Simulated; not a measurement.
**H_S in MgS (F-43m), charge −1**

One charge state (−1) of a hydrogen on a lattice site in MgS (F-43m), run in a cell of 54 host atoms with 1 S taken out and 1 H put in.

Calculated with an electronic-structure code; plane-wave PAW DFT, r2SCAN; relaxation and single points of a defect supercell at fixed charge in a uniform background.

**1. Starting point**

The cell holds 54 atoms: 27 Mg, 26 S and 1 H. Its edges and angles: a = 12.014 Å, b = 12.014 Å, c = 12.014 Å, α = 60.0°, β = 60.0°, γ = 60.0°. It derives from MgS (space group F-43m). Nearest the centre at fractional (0.417, 0.417, 0.417): H28 at 0.00 Å, Mg29 at 2.45 Å, Mg45 at 2.45 Å, Mg33 at 2.45 Å, Mg27 at 2.45 Å, S16 at 4.00 Å, S24 at 4.00 Å, S12 at 4.00 Å. The cell carries charge −1.

As a file:

```xyz
54
Lattice="0.0000 8.4952 8.4952 8.4952 0.0000 8.4952 8.4952 8.4952 0.0000" Properties=species:S:1:pos:R:3 pbc="T T T"
Mg    0.0000    0.0000    0.0000
S     1.4159    1.4159    1.4159
Mg    2.8317    2.8317    0.0000
S     4.2476    4.2476    1.4159
Mg    5.6634    5.6634    0.0000
S     7.0793    7.0793    1.4159
Mg    2.8317    0.0000    2.8317
S     4.2476    1.4159    4.2476
Mg    5.6634    2.8317    2.8317
S     7.0793    4.2476    4.2476
Mg    8.4952    5.6634    2.8317
S     9.9110    7.0793    4.2476
Mg    5.6634    0.0000    5.6634
S     7.0793    1.4159    7.0793
Mg    8.4952    2.8317    5.6634
S     9.9110    4.2476    7.0793
Mg   11.3269    5.6634    5.6634
S    12.7427    7.0793    7.0793
Mg    0.0000    2.8317    2.8317
S     1.4159    4.2476    4.2476
Mg    2.8317    5.6634    2.8317
S     4.2476    7.0793    4.2476
Mg    5.6634    8.4952    2.8317
S     7.0793    9.9110    4.2476
Mg    2.8317    2.8317    5.6634
S     4.2476    4.2476    7.0793
Mg    5.6634    5.6634    5.6634
H     7.0793    7.0793    7.0793
Mg    8.4952    8.4952    5.6634
S     9.9110    9.9110    7.0793
Mg    5.6634    2.8317    8.4952
S     7.0793    4.2476    9.9110
Mg    8.4952    5.6634    8.4952
S     9.9110    7.0793    9.9110
Mg   11.3269    8.4952    8.4952
S    12.7427    9.9110    9.9110
Mg    0.0000    5.6634    5.6634
S     1.4159    7.0793    7.0793
Mg    2.8317    8.4952    5.6634
S     4.2476    9.9110    7.0793
Mg    5.6634   11.3269    5.6634
S     7.0793   12.7427    7.0793
Mg    2.8317    5.6634    8.4952
S     4.2476    7.0793    9.9110
Mg    5.6634    8.4952    8.4952
S     7.0793    9.9110    9.9110
Mg    8.4952   11.3269    8.4952
S     9.9110   12.7427    9.9110
Mg    5.6634    5.6634   11.3269
S     7.0793    7.0793   12.7427
Mg    8.4952    8.4952   11.3269
S     9.9110    9.9110   12.7427
Mg   11.3269   11.3269   11.3269
S    12.7427   12.7427   12.7427
```

Screening for the image-charge correction: ε∞ = 4.14, ε0 = 6.73, computed on the host (DFPT, PBEsol, on the r2SCAN cell), and a cell off the functional's own equilibrium shifts the ionic part.

The cell's shortest repeat is 12.0 Å.

**2. Relaxation, r2SCAN**

Random displacements of about 0.05 Å break the site symmetry at the start, so that the relaxation can reach a distorted minimum if there is one. Forces are taken at one point at (¼, ¼, ¼). The cell holds 1 electron more than the neutral one, with a uniform background that keeps it neutral on the whole.

File qm1.relax/input.yaml:

```yaml
crystal:
  lattice:
    - [0.0, 2.83172021, 2.83172021]
    - [2.83172021, 0.0, 2.83172021]
    - [2.83172021, 2.83172021, 0.0]
  atoms:
    - { symbol: Mg, position: [0.0, 0.0, 0.0] }
    - { symbol: S, position: [0.25, 0.25, 0.25] }
  supercell: [3, 3, 3]
  defects: [{ substitution: { at: 27, symbol: H } }]
total_charge: -1
basis:
  ecutwfc: 500
  xc_grid: 2
hamiltonian:
  xc: r2scan
  pseudopotentials: { kind: paw, paw: { folder: soft_1 } }
kpoints:
  mp_grid: { grid: [1, 1, 1], shift: [0.25, 0.25, 0.25] }
scf:
  occupations: { method: fixed }
  max_iter: 60
output:
  forces: true
  charged_corrections: { epsilon: 4.14, static_epsilon: 6.73 }
relax:
  f_tol: 0.02
  max_steps: 80
  random_displacement: { amplitude: 0.05, seed: 2352 }
checkpoint:
  write: "../qm1.relax.run"
  compress: false
  write_wavefunctions: true
  write_every: 100000
```

Run with:

```
dft run input.yaml --threads 4 --pin off --max-ram 15073MiB --backend cpu --events-out ev --progress --plain --runs-dir out
```

Numbers of over 12 decimals in the logs are rounded to 6 here.

The log of the run:

```text
[... repeated set-up lines and file paths are left out, and long positions are rounded to six places ...]
Engine: dft, aarch64-unknown-linux-gnu
Pseudopotentials: kind: paw
Pseudopotential: Mg, paw, valence charge 10, recommended cutoff 500 eV (meta_gga), soft_1/Mg.paw
Pseudopotential: S, paw, valence charge 6, recommended cutoff 500 eV (meta_gga), soft_1/S.paw
Pseudopotential: H, paw, valence charge 1, recommended cutoff 500 eV (meta_gga), soft_1/H.paw
Functional definition: r2SCAN
  parameter k0 = 0.174
  parameter k1 = 0.065
  parameter a1 = 4.9479
  exchange = r2scan_x(k0 = k0, k1 = k1, a1 = a1)
  correlation = r2scan_c
Crystal: 54 atoms, lattice volume = 1226.153 Å³
Basis set: ecut = 500 eV, 30923 PW (Γ), exchange–correlation on 180×180×180 points (8 copies of the dense FFT grid, shifted against one another)
Bands: 268, of which v1, the nominal top of the filled ones, is band 214 counted from 1 (213 counted from 0)
Symmetry: 1 space group operations
k-points: 1
Non-local potential: Mg, projectors of the file, l = 0: 3, l = 1: 2, l = 2: 1
Non-local potential: S, projectors of the file, l = 0: 2, l = 1: 2, l = 2: 1
Non-local potential: H, projectors of the file, l = 0: 2, l = 1: 1
PAW form: soft (Blöchl's): semilocal exchange-correlation on the pseudo side does not see the compensation charge
PAW frozen core: Mg, regenerated for the run's functional (the file was generated under x = pbe(κ = 0.804, μ = 0.219515), c = pbe(β = 0.066725))
PAW frozen core: S, regenerated for the run's functional (the file was generated under x = pbe(κ = 0.804, μ = 0.219515), c = pbe(β = 0.066725))
PAW one-centre angular grid: Mg, 302 points (default); XC on 224 Gauss nodes
PAW one-centre angular grid: S, 302 points (default); XC on 160 Gauss nodes
PAW one-centre angular grid: H, 302 points (default); XC on 160 Gauss nodes
Initial density: superposition of atomic densities (chi_scale 0.1, normalization cell, long waves kept (reshape's long-wave potential 0.16 eV rms))
Initial wavefunctions: pseudopotential atomic-orbital guess
Functional: x = r2scan, c = r2scan; τ floored in thin density (d = 2e-4 eV/Å³)
SCF iter   1: F=—  HF=-75652.341942 eV  |F-HF|=—  |Δ(HF+E_count)|=         —  Δρ=3.71e-2  dr2=1.60e1  dr2_τ=3.93e-1  ethr=3.10e-3  ⟨swp⟩=5.0  Hψ=778  notcnv=0  defer=48
preconditioner: auto → Resta (q_TF=auto, 2.289 Å⁻¹)  ε∞=3.7  [insulator: Δε(μ)=0.412 eV  Ē_g=8.176 eV  n_scr=258 (ndim 8)  ℏωp=13.4 eV  f_vac=0.000  ε∞_Penn≈3.7]
SCF iter   2: F=—  HF=-75653.024550 eV  |F-HF|=—  |Δ(HF+E_count)|=   6.83e-1  Δρ=1.97e-2  dr2=4.99e0  dr2_τ=8.79e-2  ethr=3.10e-3  ⟨swp⟩=3.0  Hψ=506  notcnv=0  defer=48
SCF iter   3: F=—  HF=-75654.644133 eV  |F-HF|=—  |Δ(HF+E_count)|=    1.62e0  Δρ=3.69e-3  dr2=2.82e-1  dr2_τ=4.05e-3  ethr=1.17e-3  ⟨swp⟩=4.0  Hψ=311  notcnv=0  defer=51
SCF iter   4: F=—  HF=-75654.724099 eV  |F-HF|=—  |Δ(HF+E_count)|=   8.00e-2  Δρ=1.31e-3  dr2=8.41e-2  dr2_τ=7.63e-4  ethr=6.60e-5  ⟨swp⟩=4.0  Hψ=372  notcnv=0  defer=52
SCF iter   5: F=—  HF=-75654.720882 eV  |F-HF|=—  |Δ(HF+E_count)|=   3.22e-3  Δρ=5.36e-4  dr2=3.50e-3  dr2_τ=6.53e-5  ethr=1.97e-5  ⟨swp⟩=4.0  Hψ=289  notcnv=0  defer=52
SCF iter   6: F=—  HF=-75654.723819 eV  |F-HF|=—  |Δ(HF+E_count)|=   2.94e-3  Δρ=8.94e-5  dr2=1.46e-4  dr2_τ=4.29e-6  ethr=8.18e-7  ⟨swp⟩=2.0  Hψ=376  notcnv=0  defer=52
SCF iter   7: F=-75654.723888 eV  HF=-75654.723886 eV  |F-HF|=2.17e-6  |Δ(HF+E_count)|=   6.71e-5  Δρ=2.10e-5  dr2=7.51e-6  dr2_τ=5.00e-7  ethr=2.34e-9  ⟨swp⟩=3.0  Hψ=1031  notcnv=0
SCF 1 converged in 7 iterations: F = -75654.723888 eV  dr2 = 7.51e-6
  greatest PAW one-centre occupation: 1.000 electrons in one spin orbital (limit 2), on the Mg atom at site 22 (counted from 0), in its partial waves of l = 0
relax step   1: F+E_penalty+E_count = -75654.72388845 eV  Δ(F+E_penalty+E_count) = +0.000e0 eV  max|allowed force component| = 6.815e-1 eV/Å  Δτ_max = 0.0000 Å  (7 SCF iters, dr2 threshold 1.00e-5 eV, accepted)
[... the SCF cycles and remarks between the steps are left out from here to the last step ...]
relax step   2: F+E_penalty+E_count = -75655.42676038 eV  Δ(F+E_penalty+E_count) = -7.029e-1 eV  max|allowed force component| = 6.117e-1 eV/Å  Δτ_max = 0.1949 Å  (6 SCF iters, dr2 threshold 2.90e-5 eV, accepted)
relax step   3: F+E_penalty+E_count = -75655.82230978 eV  Δ(F+E_penalty+E_count) = -3.955e-1 eV  max|allowed force component| = 7.220e-1 eV/Å  Δτ_max = 0.1951 Å  (5 SCF iters, dr2 threshold 2.34e-5 eV, accepted)
relax step   4: F+E_penalty+E_count = -75656.12841333 eV  Δ(F+E_penalty+E_count) = -3.061e-1 eV  max|allowed force component| = 5.069e-1 eV/Å  Δτ_max = 0.1951 Å  (5 SCF iters, dr2 threshold 1.00e-4 eV, accepted)
relax step   5: F+E_penalty+E_count = -75656.45737695 eV  Δ(F+E_penalty+E_count) = -3.290e-1 eV  max|allowed force component| = 3.892e-1 eV/Å  Δτ_max = 0.1951 Å  (5 SCF iters, dr2 threshold 1.00e-4 eV, accepted)
relax step   6: F+E_penalty+E_count = -75656.61042806 eV  Δ(F+E_penalty+E_count) = -1.531e-1 eV  max|allowed force component| = 1.915e-1 eV/Å  Δτ_max = 0.1981 Å  (5 SCF iters, dr2 threshold 7.47e-5 eV, accepted)
relax step   7: F+E_penalty+E_count = -75656.68883825 eV  Δ(F+E_penalty+E_count) = -7.841e-2 eV  max|allowed force component| = 1.849e-1 eV/Å  Δτ_max = 0.1933 Å  (5 SCF iters, dr2 threshold 8.88e-6 eV, accepted)
relax step   8: F+E_penalty+E_count = -75656.78728767 eV  Δ(F+E_penalty+E_count) = -9.845e-2 eV  max|allowed force component| = 2.580e-1 eV/Å  Δτ_max = 0.1976 Å  (5 SCF iters, dr2 threshold 8.27e-6 eV, accepted)
relax step   9: F+E_penalty+E_count = -75656.89710016 eV  Δ(F+E_penalty+E_count) = -1.098e-1 eV  max|allowed force component| = 3.354e-1 eV/Å  Δτ_max = 0.1989 Å  (5 SCF iters, dr2 threshold 6.21e-5 eV, accepted)
relax step  10: F+E_penalty+E_count = -75657.00150124 eV  Δ(F+E_penalty+E_count) = -1.044e-1 eV  max|allowed force component| = 3.500e-1 eV/Å  Δτ_max = 0.1973 Å  (5 SCF iters, dr2 threshold 1.00e-4 eV, accepted)
relax step  11: F+E_penalty+E_count = -75657.09718289 eV  Δ(F+E_penalty+E_count) = -9.568e-2 eV  max|allowed force component| = 3.250e-1 eV/Å  Δτ_max = 0.1957 Å  (5 SCF iters, dr2 threshold 1.00e-4 eV, accepted)
relax step  12: F+E_penalty+E_count = -75657.18898330 eV  Δ(F+E_penalty+E_count) = -9.180e-2 eV  max|allowed force component| = 3.229e-1 eV/Å  Δτ_max = 0.1951 Å  (5 SCF iters, dr2 threshold 9.11e-5 eV, accepted)
relax step  13: F+E_penalty+E_count = -75657.27940698 eV  Δ(F+E_penalty+E_count) = -9.042e-2 eV  max|allowed force component| = 2.803e-1 eV/Å  Δτ_max = 0.1954 Å  (5 SCF iters, dr2 threshold 8.99e-5 eV, accepted)
relax step  14: F+E_penalty+E_count = -75657.36519607 eV  Δ(F+E_penalty+E_count) = -8.579e-2 eV  max|allowed force component| = 2.321e-1 eV/Å  Δτ_max = 0.1902 Å  (5 SCF iters, dr2 threshold 5.92e-5 eV, accepted)
relax step  15: F+E_penalty+E_count = -75657.43922305 eV  Δ(F+E_penalty+E_count) = -7.403e-2 eV  max|allowed force component| = 1.208e-1 eV/Å  Δτ_max = 0.1944 Å  (5 SCF iters, dr2 threshold 3.69e-5 eV, accepted)
relax step  16: F+E_penalty+E_count = -75657.47062842 eV  Δ(F+E_penalty+E_count) = -3.141e-2 eV  max|allowed force component| = 8.320e-2 eV/Å  Δτ_max = 0.2000 Å  (6 SCF iters, dr2 threshold 3.95e-6 eV, accepted)
relax step  17: F+E_penalty+E_count = -75657.46602909 eV  Δ(F+E_penalty+E_count) = +4.599e-3 eV  max|allowed force component| = 1.483e-1 eV/Å  Δτ_max = 0.0603 Å  (5 SCF iters, dr2 threshold 1.88e-6 eV, rejected (line search))
relax step  18: F+E_penalty+E_count = -75657.47536853 eV  Δ(F+E_penalty+E_count) = -4.740e-3 eV  max|allowed force component| = 6.756e-2 eV/Å  Δτ_max = 0.0301 Å  (6 SCF iters, accepted)
relax step  19: F+E_penalty+E_count = -75657.47842876 eV  Δ(F+E_penalty+E_count) = -3.060e-3 eV  max|allowed force component| = 3.866e-2 eV/Å  Δτ_max = 0.0447 Å  (5 SCF iters, dr2 threshold 2.16e-6 eV, accepted)
relax step  20: F+E_penalty+E_count = -75657.47896168 eV  Δ(F+E_penalty+E_count) = -5.329e-4 eV  max|allowed force component| = 2.941e-2 eV/Å  Δτ_max = 0.0335 Å  (5 SCF iters, dr2 threshold 4.89e-7 eV, accepted)
SCF iter   1: F=—  HF=-75657.475347 eV  |F-HF|=—  |Δ(HF+E_count)|=         —  Δρ=4.96e-4  dr2=1.94e-3  dr2_τ=5.90e-3  ethr=4.16e-6  ⟨swp⟩=6.0  Hψ=567  notcnv=0  defer=52
SCF iter   2: F=—  HF=-75657.478727 eV  |F-HF|=—  |Δ(HF+E_count)|=   3.38e-3  Δρ=2.81e-4  dr2=5.80e-4  dr2_τ=3.01e-5  ethr=4.52e-7  ⟨swp⟩=2.0  Hψ=502  notcnv=0  defer=52
SCF iter   3: F=—  HF=-75657.478920 eV  |F-HF|=—  |Δ(HF+E_count)|=   1.93e-4  Δρ=3.34e-5  dr2=1.14e-5  dr2_τ=9.01e-7  ethr=1.35e-7  ⟨swp⟩=2.0  Hψ=435  notcnv=0  defer=50
SCF iter   4: F=—  HF=-75657.479487 eV  |F-HF|=—  |Δ(HF+E_count)|=   5.67e-4  Δρ=1.21e-5  dr2=1.38e-6  dr2_τ=4.31e-8  ethr=2.66e-9  ⟨swp⟩=2.0  Hψ=410  notcnv=0  defer=47
SCF iter   5: F=-75657.479489 eV  HF=-75657.479489 eV  |F-HF|=4.40e-8  |Δ(HF+E_count)|=   1.62e-6  Δρ=2.30e-6  dr2=6.91e-8  dr2_τ=3.96e-9  ethr=2.34e-11  ⟨swp⟩=3.0  Hψ=1023  notcnv=0
SCF 21 converged in 5 iterations: F = -75657.479489 eV  dr2 = 6.91e-8
relax step  21: F+E_penalty+E_count = -75657.47948894 eV  Δ(F+E_penalty+E_count) = -5.273e-4 eV  max|allowed force component| = 1.888e-2 eV/Å  Δτ_max = 0.0165 Å  (5 SCF iters, accepted)
NSCF: frozen V_eff on 1 k-points
the band table was solved once a step of the walk had ended and its energy, with any forces and stress, was formed, with the checks that follow a solve (1313 applications of the Hamiltonian). They found nothing against the state; [...]
iter 1 solved again at ethr=1.62e-11 eV; its pass at ethr=3.10e-3 eV (dr2=6.92e-8 eV) is discarded
SCF iter   1: F=—  HF=-75657.479489 eV  |F-HF|=—  |Δ(HF+E_count)|=         —  Δρ=2.30e-6  dr2=6.91e-8  dr2_τ=3.96e-9  ethr=1.62e-11  ⟨swp⟩=1.0  Hψ=747  notcnv=0
SCF iter   2: F=-75657.479489 eV  HF=-75657.479489 eV  |F-HF|=2.26e-8  |Δ(HF+E_count)|=   3.12e-8  Δρ=1.37e-6  dr2=2.65e-8  dr2_τ=3.74e-10  ethr=1.61e-11  ⟨swp⟩=4.0  Hψ=676  notcnv=0
SCF 22 converged in 2 iterations: F = -75657.479489 eV  dr2 = 2.65e-8
NSCF: frozen V_eff on 1 k-points
the band table was solved once a step of the walk had ended and its energy, with any forces and stress, was formed, with the checks that follow a solve (882 applications of the Hamiltonian). They found nothing against the state; [...]
SCF converged after 2 iterations
Free energy (F): -75657.479489 eV
Harris-Foulkes:  -75657.479489 eV  (|F-HF|=2.26e-8)
Internal energy: -75657.479489 eV  (E = F + TS)
E sigma→0 (E₀):  -75657.479489 eV
Fermi energy:    4.476560 eV
--- Per-component energies (eV) ---
  E_band       = -10519.263903
  E_kinetic    = 4682.914905
  E_local      = -53576.328135  (includes V_loc(G=0)·N_el)
  E_nonlocal   = 6158.604338
  E_hartree    = 18624.701642
  E_xc         = -2900.319152
  E_vxc        = -3344.238261  (∫ρ·V_xc dr)
  E_paw        = -24278.391044  (= ΣΔE_a)
  E_vpaw       = -1864.082678  (= ΣTr[D̂ρ^β])
  E_aug_tail   = -0.000633  (compensation charges beyond the density's cutoff)
  E_vtau       = 174.463083  (kinetic-family band-sum trace: ∫τ·v_τ [+ j·A + Jᵃ·Aᵃ] dr)
  E_ewald      = -24365.099856
  E_core_change = -3.561552  (= ΣΔE_core)
  E_smearing   = -0.000000  (= −TS)
  E_closure    = -0.000000  (closes the sum)
  E_deformation_potential = -10.281317  (in the stress; not in F)
  Σ components = -75657.479489   (vs F -75657.479489, Δ=0.00e0)
--- Forces (eV/Å), atoms counted from 1 ---
  atom   1  Mg    -0.00176202     0.00419956    -0.00142634
  atom   2  S      0.00158034    -0.00258051     0.00109016
  [... 9 atoms left out ...]
  atom  12  S     -0.00066315    -0.00548059    -0.00734202
  [... 3 atoms left out ...]
  atom  16  S     -0.00215492     0.00217739    -0.00692169
  [... 7 atoms left out ...]
  atom  24  S      0.00001437    -0.00777822    -0.00337975
  [... 2 atoms left out ...]
  atom  27  Mg    -0.00804659     0.00251123     0.00242773
  atom  28  H      0.01095845     0.01897610     0.00108320
  atom  29  Mg    -0.00602782     0.00287033    -0.00715222
  atom  30  S     -0.00069877    -0.01042571     0.00107338
  [... 1 atom left out ...]
  atom  32  S      0.00146100    -0.00209664     0.00369036
  atom  33  Mg    -0.00042194    -0.00271287     0.00435404
  [... 11 atoms left out ...]
  atom  45  Mg    -0.00300401    -0.00103056    -0.00114488
  [... 9 atoms left out ...]
  max |Σ_I F_I| component: 8.61e-3 eV/Å
--- Charged-cell corrections in eV (Makov–Payne, q = -1.000 e, ε = 6.730) ---
  F (periodic)     = -75657.479489  (uncorrected; the corrections below are reported, never added to it)
  E_corr1          = +0.288690  (monopole, q²α_M/2εL)
  F Makov-Payne    = -75657.190799  (F + E_corr1; no measured alignment; for a localised charge, not one spread in a band: unchecked)
  no potential alignment in this run, which stands beside a crystal: run the host's input off dft write-host-input, and read the two finished runs by dft place-levels (neither reads a slab, a wire or a sheet, whose cell leaves a vacuum)
--- Band table (eV) ---
  k-point 0: bands = ["-74.0640", "-74.0629", "-74.0193", "-73.9554", [... 260 left out ...] "10.9311", "10.9565", "11.0000", "11.0332"]
--- Relaxed structure (21 steps of the walk, 20 accepted, 0 SCFs on fresh bases) ---
  F+E_penalty+E_count = -75657.47948894 eV   max|allowed force component| = 1.888e-2 eV/Å
  atoms:
    - { symbol: Mg, position: [0.003856, 0.003447, -0.004269] }
    - { symbol: S, position: [0.086143, 0.085793, 0.081438] }
    [... 9 atoms left out ...]
    - { symbol: S, position: [0.081581, 0.426883, 0.753466] }
    [... 3 atoms left out ...]
    - { symbol: S, position: [0.091922, 0.748847, 0.412919] }
    [... 7 atoms left out ...]
    - { symbol: S, position: [0.426408, 0.081146, 0.752644] }
    [... 2 atoms left out ...]
    - { symbol: Mg, position: [0.328919, 0.329423, 0.365440] }
    - { symbol: H, position: [0.268120, 0.272866, 0.561379] }
    - { symbol: Mg, position: [0.331091, 0.331387, 0.638467] }
    - { symbol: S, position: [0.416548, 0.414819, 0.743528] }
    [... 1 atom left out ...]
    - { symbol: S, position: [0.418999, 0.747133, 0.086771] }
    - { symbol: Mg, position: [0.348584, 0.638563, 0.340537] }
    [... 11 atoms left out ...]
    - { symbol: Mg, position: [0.638743, 0.348473, 0.340514] }
    [... 9 atoms left out ...]
```

Wall time 7 min (4 threads of Arm Neoverse V2, shared host); peak memory 2.8 GiB.

The steps of the relaxation:

| step | energy less that of the first step (eV) | largest force component (eV/Å) |
| --- | --- | --- |
| 1 | 0.0000 | 0.6815 |
| 2 | -0.7029 | 0.6117 |
| 3 | -1.0984 | 0.7220 |
| 4 | -1.4045 | 0.5069 |
| 5 | -1.7335 | 0.3892 |
| 6 | -1.8865 | 0.1915 |
| 7 | -1.9650 | 0.1849 |
| 8 | -2.0634 | 0.2580 |
| 9 | -2.1732 | 0.3354 |
| 10 | -2.2776 | 0.3500 |
| 11 | -2.3733 | 0.3250 |
| 12 | -2.4651 | 0.3229 |
| 13 | -2.5555 | 0.2803 |
| 14 | -2.6413 | 0.2321 |
| 15 | -2.7153 | 0.1208 |
| 16 | -2.7467 | 0.0832 |
| 17 | -2.7421 | 0.1483 |
| 18 | -2.7515 | 0.0676 |
| 19 | -2.7545 | 0.0387 |
| 20 | -2.7551 | 0.0294 |
| 21 | -2.7556 | 0.0189 |

Relaxation step 17 was tried and not accepted.

The atoms that moved most (Å, from the sites as typed, ahead of the random displacement, the mean shift of all atoms taken out):

| atom | dx | dy | dz | length |
| --- | --- | --- | --- | --- |
| H28 | 0.009 | -0.036 | -2.478 | 2.478 |
| Mg29 | -0.255 | -0.262 | -0.030 | 0.367 |
| Mg27 | 0.241 | 0.232 | -0.065 | 0.340 |
| Mg45 | 0.191 | -0.180 | -0.103 | 0.282 |
| Mg33 | -0.176 | 0.187 | -0.104 | 0.277 |
| Mg11 | -0.103 | 0.103 | 0.233 | 0.275 |
| Mg23 | 0.073 | -0.071 | 0.192 | 0.217 |
| S12 | 0.118 | 0.011 | 0.078 | 0.141 |

The largest force component ends at 0.0189 eV/Å, within the tolerance of 0.02 eV/Å. The energy fell by 2.76 eV, counted from the randomly displaced start.

Neighbours of H28 at the end:

| atom | distance (Å) |
| --- | --- |
| Mg27 | 1.927 |
| Mg29 | 1.951 |
| Mg11 | 2.386 |
| Mg23 | 2.495 |
| S10 | 2.937 |
| S12 | 2.954 |
| S22 | 2.964 |
| S24 | 2.983 |

(Part 1 of 2 ends here.)

[Logs are printed without paths, hosts, clocks, repeated set-up lines and the standing remarks that a program may print on its own settings, such as how far it seeks lower states.]

[Hosts, paths, dates, database ids (printed as entryN), source tags and the programs' standing remarks are cut or masked in the printed files.]

[A defect's name tells the site on which it was built; relaxed atoms can leave that site.]

[For some hosts the program warned that the k-mesh of the response run may be too coarse for force constants and the static dielectric constant; such warnings are not shown here.]
